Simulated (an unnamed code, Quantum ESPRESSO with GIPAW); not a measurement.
## Solid-state NMR of MgSe by GIPAW

Aim: the magnetic shielding tensor of every site in MgSe and the field gradients at its nuclei.

Program: Quantum ESPRESSO with GIPAW 8.0dev (patched build). Level of theory: DFT, PBE, plane-wave PAW (pslibrary 1.0.0 recipes), scalar-relativistic, GIPAW; a patched development version of the program. Results are calculated unless marked as measured.

Most raw output is cut from this account.

### 1. Set-up

It takes space group P6_3mc (No. 186, hexagonal). The conventional cell has a = 4.221 Å, b = 4.221 Å, c = 6.817 Å, α = 90.00°, β = 90.00°, γ = 120.00°. Se has 4 Mg at 2.57 to 2.58 Å nearest. Nearest to Mg lie 4 Se at 2.57 to 2.58 Å. Farther neighbours and most contacts between anions are not listed.

The cell is a computed entry of the Materials Project; it need not be the form that is stable at ambient conditions.

A relaxation of the atoms beforehand (unnamed code) moved none by more than 0.003 Å.

### 2. Self-consistent run

First the ground state. The response equations take the occupied wavefunctions as exact, so conv_thr is set much tighter than for an energy. No empty states are asked for: the response is solved without them. The mesh has a spacing of 0.25 Å⁻¹ at most. The PAW files were made with ld1.x from the pslibrary 1.0.0 recipes, with GIPAW reconstruction switched on.

scf.in reads:

```
&control
  calculation = 'scf'
  prefix = 'x'
  outdir = './tmp/'
  pseudo_dir = './'
/
&system
  ibrav = 0
  nat = 4
  ntyp = 2
  ecutwfc = 65
  ecutrho = 390
  nbnd = 16
/
&electrons
  conv_thr = 1.0d-10
  mixing_beta = 0.7
  electron_maxstep = 100
/
ATOMIC_SPECIES
  Se 78.971 Se.pbe-n-kjpaw_psl.1.0.0-gipaw.UPF
  Mg 24.305 Mg.pbe-spnl-kjpaw_psl.1.0.0-gipaw.UPF
CELL_PARAMETERS angstrom
  4.22146721 0.00000000 0.00000000
  -2.11073361 3.65589785 0.00000000
  0.00000000 0.00000000 6.81671783
ATOMIC_POSITIONS crystal
  Se 0.33333333 0.66666667 0.37668776
  Se 0.66666667 0.33333333 0.87668776
  Mg 0.33333333 0.66666667 0.99831224
  Mg 0.66666667 0.33333333 0.49831224
K_POINTS automatic
  7 7 4 0 0 0
```

Launch:

```bash
> mpirun -np 2 pw.x -nk 2 -in scf.in > scf.out
```

It converged in 11 cycles to an estimated accuracy of 2e-11 Ry, on 24 irreducible k-points.

### 3. Magnetic response

The job finds the current that a weak uniform field induces (applied as a long wave, q_gipaw) and the field that this current makes at each nucleus. On atoms with p or d valence electrons much of the paramagnetic part arises close to the nucleus, where the PAW partial waves rebuild the true states. pawproj makes the reconstruction use the PAW data sets' own projectors.

nmr.in reads:

```
&inputgipaw
  job = 'nmr'
  prefix = 'x'
  tmp_dir = './tmp/'
  restart_mode = 'from_scratch'
  verbosity = 'low'
  q_gipaw = 0.01
  spline_ps = .true.
  conv_threshold = 1.0d-14
  use_nmr_macroscopic_shape = .true.
  pawproj(1) = .true.
  pawproj(2) = .true.
/
```

Launch:

```bash
> mpirun -np 2 gipaw.x -nk 2 -in nmr.in > nmr.out
```

The f-sum rule is met to 0.015 of 26.7 (0.06 %). Converged shieldings require that this miss be small, but a small miss does not prove them. gipaw.x warns that with these symmetry operations the susceptibility and the shape term are unreliable; the other terms are not touched.

From the symmetric part of each tensor, with principal values σ11 ≤ σ22 ≤ σ33: σ_iso is their mean, the span is σ33 − σ11 and the skew 3(σ_iso − σ22)/span. (gipaw.x prints an anisotropy in another convention.)

| site | atom no. | atoms in cell | σ_iso (ppm) | span (ppm) | skew |
| --- | --- | --- | --- | --- | --- |
| Se | 1 | 2 | 2117.7 | 21.6 | 1.00 |
| Mg | 3 | 2 | 481.7 | 6.2 | -1.00 |

The printed totals hold a macroscopic shape term of 7.5 ppm, which is taken off the shieldings here and below (some reference lines add a sphere's term back, as they say). It is the term of a spherical sample, from the valence susceptibility, a rough estimate, since the susceptibility converges slowly and lacks part of the PAW terms, above all in hexagonal and trigonal cells. Differences within the crystal don't depend on it, but shieldings of different compounds can't be compared to better than a few ppm without it.

An axis of order three or more runs through Se and Mg, so two principal values coincide and the skew is ±1. In this run the largest span is that of Se (site symmetry 3m), with principal values 2110.5, 2110.5 and 2132.1 ppm.

### 4. Electric field gradients

25Mg has a quadrupole moment, which couples to the field gradient and broadens the lines. The gradient is a property of the ground-state density and needs no response; it is taken from a second code that counts the whole PAW charge. C_Q = eQV_zz/h, with Q = 0.1994 barn for 25Mg.

This step: DFT, PBE, plane-wave PAW, default files (PAW set soft_2), scalar-relativistic, field gradients (unnamed code), on the same atoms.

input.yaml reads:

```yaml
crystal:
  lattice:
    - [4.2214672133, 0.0, 0.0]
    - [-2.1107336067, 3.655897848, 0.0]
    - [0.0, 0.0, 6.81671783]
  atoms:
    - { symbol: Se, position: [0.3333333333, 0.6666666667, 0.37668776] }
    - { symbol: Se, position: [0.6666666667, 0.3333333333, 0.87668776] }
    - { symbol: Mg, position: [0.3333333333, 0.6666666667, 0.99831224] }
    - { symbol: Mg, position: [0.6666666667, 0.3333333333, 0.49831224] }
kpoints:
  mp_grid: { grid: [7, 7, 4] }
scf:
  occupations: { method: fixed }
hamiltonian:
  xc: pbe
output:
  forces: false
  stress: false
  efg: { quadrupole_moments_barn: { Mg: 0.1994 } }
  write_density: true
  write_potential: true
  elf: true
  volumetric_format: npy
```

Launch:

```bash
> dft run input.yaml --threads 2 --pin off --max-ram 4096MiB --backend cpu --events-out ev --progress --plain --runs-dir out
```

The job ended after 3.7 s (2 threads; peak memory 0.35 GiB; 6.9 s of CPU time).

The same from gipaw.x, job efg, which warns that it leaves out the neighbours' augmentation charge. V_zz in 10²¹ V/m²:

| site | unnamed code | gipaw.x | η_Q, first | η_Q, second |
| --- | --- | --- | --- | --- |
| Se | -0.102 | -0.082 | 0.00 | 0.00 |
| Mg | 0.081 | 0.082 | 0.00 | 0.00 |

Among gradients over 0.05 the ratio is farthest from one on Se, by 19 %; the first column is used below.

Among nuclei of half-integer spin the second-order effect is largest for 25Mg on Mg (spin 5/2, C_Q 0.39 MHz): at 9.4 T it moves the centre of gravity of the MAS line by -1.5 ppm from δ_iso, and by a quarter of that at twice the field, by δ_Q = −(3/40)(C_Q/ν0)²(1 + η²/3)[I(I+1) − 3/4]/[I²(2I−1)²] × 10⁶ ppm with ν0 = 24.5 MHz.

### 5. Sites, surroundings and shifts

Covalently bonded atoms count as neighbours within 1.18 times the sum of their radii. Otherwise a cation's neighbours lie within 1.2 times its shortest bond (1.3 for large cations, each anion's radius taken off where they differ), and an anion's are the cations that count it.

| site | atom no. | atoms in cell | surroundings | bonds (Å) | σ_iso (ppm) | C_Q (MHz) | η_Q |
| --- | --- | --- | --- | --- | --- | --- | --- |
| Se | 1 | 2 | bound to Mg4 | 2.57 to 2.58 | 2117.7 | - | - |
| Mg | 3 | 2 | MgSe4 | 2.57 to 2.58 | 481.7 | 0.39 | 0.00 |

### 6. Result

Each row names what was changed: another mesh tests the sampling of the zone; GIPAW's default projectors test the reconstruction.

Changes of σ_iso (ppm) against the run above (PBE, cutoffs 65 and 390 Ry, mesh 7×7×4). A run is marked as doubtful where the f-sum miss passes 0.015 electrons, or that much for each three atoms in larger cells (with Tl, Pb, Hg, Bi or Sn a third of that, or a mesh spacing over 0.26 Å⁻¹), or where the susceptibility is unphysically large.

| run | f-sum miss | Se | Mg |
| --- | --- | --- | --- |
| mesh 5×5×3 (marked) | 0.14 | -121.3 | -3.9 |
| GIPAW's own projectors | 0.015 | +0.1 | +4.0 |

The largest move is -121.3 ppm, on Se, from mesh 5×5×3.

### 7. A bad input

For contrast, the same job on a spoilt input.

Changes to scf.in since step 2:

```diff
@@ -17,3 +17,3 @@
   mixing_beta = 0.7
-  electron_maxstep = 100
+  electron_maxstep = 2
 /
```

Launch:

```bash
> mpirun -np 2 pw.x -nk 2 -in scf.in > scf.out
```

The SCF did not converge, so no response was computed. The fault: too few SCF iterations. 

### 8. Results

```yaml
77se_shielding_without_shape_term: 2117.7 ppm
25mg_shielding_without_shape_term: 481.7 ppm
25mg_size_of_c_q: 0.39 MHz
```

In words: 77Se has one site (bound to Mg4), with isotropic shielding 2117.7 ppm (shape term left out). A shift needs a reference, δ = σ_ref − σ, fixed on measured compounds; for 77Se of this kind at this level too few were at hand, or they scattered too widely about a line, so none is given. A finer mesh and a higher cutoff were not carried through on these files. This build of gipaw.x prints that it is not audited and that its numbers are no references by themselves. It also reports spline_ps as false although the input sets it; why was not traced.

[Logs are printed without paths, hosts, clocks, repeated set-up lines and the standing remarks that a program may print on its own settings, such as how far it seeks lower states.]

[Hosts, paths, dates, database ids (printed as entryN), source tags and the programs' standing remarks are cut or masked in the printed files.]

[Where no reference line passes its bar on scatter, no shift is given, so a measured shift of this compound may stand uncompared.]
